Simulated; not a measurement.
# Angle-resolved view of trilayer T-SnS2, part 3 of 3

Aim: the bands that angle-resolved photoemission would see on trilayer T-SnS2, and the vacuum level.

DFT, PBEsol, plane-wave PAW, default files, scalar-relativistic (the session's first sound run).

So far, gap on the k-mesh (eV): step 2 (relaxation, PBEsol) 1.36; step 3 (layer-resolved bands, DOS and potential, PBEsol) 1.30; step 4 (with spin–orbit coupling, PBEsol spin-orbit) 1.30.

## (5) Other settings

This step: DFT, PBEsol, plane-wave PAW, default files, scalar-relativistic; changed: scf.lower_state_search = "light", basis.ecutrho_ratio = 6.

Some settings are changed to see whether the read-outs move.

The input, input.yaml:

```yaml
crystal:
  lattice:
    - [3.6389999998, 0.0, 0.0]
    - [-1.8194999999, 3.1514664442, 0.0]
    - [0.0, 0.0, 29.67]
  atoms:
    - { symbol: S, position: [0.3333333333, 0.6666666667, 0.7367911887] }
    - { symbol: Sn, position: [0.0, 0.0, 0.6872045169] }
    - { symbol: S, position: [0.6666666667, 0.3333333333, 0.6376525056] }
    - { symbol: S, position: [0.3333333333, 0.6666666667, 0.5494907503] }
    - { symbol: Sn, position: [0.0, 0.0, 0.5] }
    - { symbol: S, position: [0.6666666667, 0.3333333333, 0.4505092497] }
    - { symbol: S, position: [0.3333333333, 0.6666666667, 0.3623474944] }
    - { symbol: Sn, position: [0.0, 0.0, 0.3127954831] }
    - { symbol: S, position: [0.6666666667, 0.3333333333, 0.2632088113] }
kpoints:
  mp_grid: { grid: [12, 12, 1] }
scf:
  occupations: { method: fermi_dirac, width: 0.02 }
  n_extra_bands: 12
  lower_state_search: light
hamiltonian:
  xc: pbesol
  pseudopotentials: { kind: paw }
output:
  forces: true
  write_potential: true
  volumetric_format: []
  dos:
    projected: true
    de: 0.05
    e_range: [-30, 12]
    method: { smearing: { sigma: 0.12, scheme: gaussian } }
basis:
  ecutrho_ratio: 6
```

Launch:

```
> dft run input.yaml --threads 4 --pin off --max-ram 10240MiB --backend cpu --events-out ev --progress --plain --runs-dir out
```

Run time: 6.9 s. Hardware: 4 threads of Arm Neoverse V2, shared host; peak memory 0.98 GiB.

This step gave:

```yaml
free_energy: -23162.4027 eV
fermi_energy: 1.981 eV
gap_on_the_k_mesh: 1.301 eV
ionisation_potential_upper_face: 6.487 eV
upper_vacuum_level_less_the_lowest_empty_level_kohn_sham_affinity: 5.187 eV
ionisation_potential_lower_face: 6.487 eV
```

The DOS has structure finer than the step of the table below, so its rows give means over 2 eV, whole bins alone (the curve runs from -22.9 to 4.88 eV). Peaks (eV: height): total -20.9: 113, -11.3: 13.8; S 3p -2.7: 5.83, -1.3: 7.80, -0.4: 12.0, 2.4: 2.96; S 3s -11.3: 11.9; Sn 5p -12.0: 1.46, -4.4: 1.51, -2.7: 1.70, 3.9: 0.550; Sn 5s -7.0: 2.60, -6.5: 1.40, 2.0: 1.55, 2.4: 1.85.

The DOS by E, zero at the valence-band maximum; means over each step; values in states/eV/cell:

```
E (eV)    total    S 3p     S 3s    Sn 5p   Sn 5s    Sn 4d
   -20     10.4  0.0262   0.0142  0.00358  4.5e-4     10.4
   -18        0       0        0        0       0        0
   -16        0       0        0        0       0        0
   -14    0.934  0.0475    0.533    0.118   0.233   8.2e-4
   -12     5.06  0.0949     3.88    0.826   0.211   0.0375
   -10  0.00729  7.5e-5  0.00636   6.5e-4  9.2e-5        0
    -8    0.838   0.323   0.0600  0.00149   0.447  0.00122
    -6     2.16   0.852    0.421   0.0355   0.832  0.00235
    -4     4.20    2.79    0.216     1.08  0.0528  0.00722
    -2     6.27    5.09    0.164    0.870  0.0485   0.0150
     0     4.53    4.31   0.0395   0.0865  0.0157   0.0209
     2     2.96    1.62   0.0434   0.0991    1.03  0.00156
```

Simulated valence spectra by photon energy, shown to 13 eV, since a deeper line would dwarf them at some energies; the 100 % can be that line's tail at the edge; this run's widths, added to any smearing of the DOS itself: Gaussian 0.35 eV, Lorentzian 0.2 eV plus 0.08 an eV of depth. Table of intensity by binding energy, zero at the valence-band maximum; values in % of the maximum within 13 eV:

```
binding energy (eV)  21.2 eV  100 eV  1486.7 eV  5950 eV  8047.8 eV
               -1.0     2.77    2.97       4.11     2.21       1.98
               -0.5     5.86    5.90       6.44     3.19       2.82
                0.0     30.7    28.8       24.5     9.92       8.34
                0.5     94.5    92.5       66.9     25.7       21.4
                1.0     87.6    88.6       61.5     26.5       23.0
                1.5     61.9    61.8       47.4     24.1       21.8
                2.0     52.5    50.9       44.6     26.9       25.2
                2.5     55.3    51.5       49.7     33.2       31.6
                3.0     47.7    43.0       46.1     32.6       31.5
                3.5     37.3    33.5       39.3     29.5       28.7
                4.0     31.9    28.5       35.9     28.1       27.6
                4.5     27.4    24.8       34.1     28.6       28.5
                5.0     15.7    16.5       27.8     27.0       28.1
                5.5     10.6    14.8       29.2     32.9       35.7
                6.0     9.79    14.8       32.8     40.8       45.2
                6.5     9.71    14.7       34.2     45.6       51.5
                7.0     10.1    15.0       35.9     50.2       57.3
                7.5     5.91    9.11       23.8     31.2       35.2
                8.0     2.50    4.83       14.5     15.4       16.5
                8.5     1.40    3.80       12.7     11.5       11.8
                9.0    0.944    3.88       13.6     11.6       11.5
                9.5    0.704    4.71       16.4     14.0       13.8
               10.0    0.554    6.78       22.7     20.0       19.7
               10.5        -    12.0       37.4     34.8       34.5
               11.0        -    24.2       71.4     69.6       69.4
               11.5        -    33.7       99.5     99.4       99.4
               12.0        -    28.5       88.5     89.3       89.6
               12.5        -    20.8       68.7     69.3       69.9
```

Maxima picked by a test of local sharpness, so broad peaks and shoulders can be missing; peaks within 0.45 eV of a curve's cut are left out. Valence peaks, by row:

```
photon energy (eV)  binding energy (eV)  height (% of the maximum within 13 eV)  main shell  its share (%)
              21.2                6.895                                   10.33        S 3p          97.04
              21.2                2.545                                   55.52        S 3p          88.29
              21.2               0.6455                                     100        S 3p          98.62
               100                20.95                                   99.53       Sn 4d           99.2
               100                 11.5                                   33.77        S 3s          91.78
               100                6.845                                   15.31        S 3p          62.91
               100                2.545                                   51.54        S 3p          93.25
               100               0.6955                                     100        S 3p          98.34
              1487                20.95                                     881       Sn 4d          99.83
              1487                11.55                                     100        S 3s          79.72
              1487                6.895                                   36.41       Sn 5s          46.05
              1487                2.645                                   50.32        S 3p           58.1
              1487               0.6455                                    69.6        S 3p           83.5
              5950                20.95                                     373       Sn 4d           99.6
              5950                11.55                                     100        S 3s          81.95
              5950                6.945                                   50.68       Sn 5s          74.25
              5950                4.345                                   29.01       Sn 5p          44.63
              5950                2.695                                   34.25       Sn 5p          45.98
              5950               0.7455                                   27.51        S 3p          60.02
              8048                20.95                                   285.7       Sn 4d          99.47
              8048                 11.6                                     100        S 3s          81.63
              8048                6.945                                   57.77       Sn 5s          78.91
              8048                4.395                                   28.67       Sn 5p          45.56
              8048                2.695                                   32.81       Sn 5p          49.33
              8048               0.7955                                   23.44        S 3p          51.97
```

Spectra as before, but with a recipe of its own (widths, and in some runs the light), which changes peak heights and what is resolved: Gaussian 0.35 eV, Lorentzian 0.2 eV plus 0.08 times the binding energy, unpolarised light, analyser at 54.7°, emission 75° from the normal, Fermi edge at 20 K; some photon energies differ too.

Side by side:

```
              quantity  this run  base run  difference
gap on the k-mesh (eV)    1.3008    1.3008      8.2e-6
```

The ionisation potential, upper vacuum level less the lowest empty level (Kohn–Sham affinity) and gap on the k-mesh move by 0.00 eV at most against the base run, and the converged energy is the same to the last digits.

## (6) What came out

- ionisation potential: 6.49 eV
- electron affinity (Kohn–Sham): 5.19 eV

The valence top of trilayer T-SnS2 lies 6.49 eV below the vacuum and the lowest empty level 5.19 eV without spin–orbit coupling (6.48 and 5.18 eV with it). The gap on the path is indirect, from a point between K and Γ to a point between Γ and M; with spin–orbit coupling it is indirect, from a point between K and Γ to a point between Γ and M, 1.28 eV. At 21.2 eV the valence spectrum has its highest listed peaks within 9.85 eV at 0.5 eV (S 3p), 1.9 eV (S 3p), 2.6 eV (S 3p) and 4.3 eV (S 3p). At 1486.7 eV the valence spectrum has its highest listed peaks within 13 eV at 0.5 eV (S 3p), 2.6 eV (S 3p), 7.0 eV (Sn 5s) and 11.4 eV (S 3s), and the deeper Sn 4d line at 20.9 eV is higher still (without the spin–orbit splitting that a measurement shows). The shell named is the one with most of the intensity, cross sections included, not always the one with most states there. In the main run, from 1486.7 eV towards hard X-rays the S 3s share grows by 10 points, as its cross section falls more slowly with photon energy than those of the shells it gains on. With spin-orbit coupling on, the ionisation potential stays within 0.02 eV. The in-plane lattice is the parent's, not this functional's own, and band edges are sensitive to such strain. Semilocal functionals put filled localised shells such as Sn 4d too near the top of the filled states. The affinity uses the Kohn–Sham gap, which is too small, so the true affinity is lower and the true ionisation potential usually higher.

[Logs are printed without paths, hosts, clocks, repeated set-up lines and the standing remarks that a program may print on its own settings, such as how far it seeks lower states.]

[Hosts, paths, dates, database ids (printed as entryN), source tags and the programs' standing remarks are cut or masked in the printed files.]

[Maps of the electrostatic potential energy from the program leave out the sawtooth potential of an applied field or a dipole correction, so their vacuum need not be flat; work functions include it.]
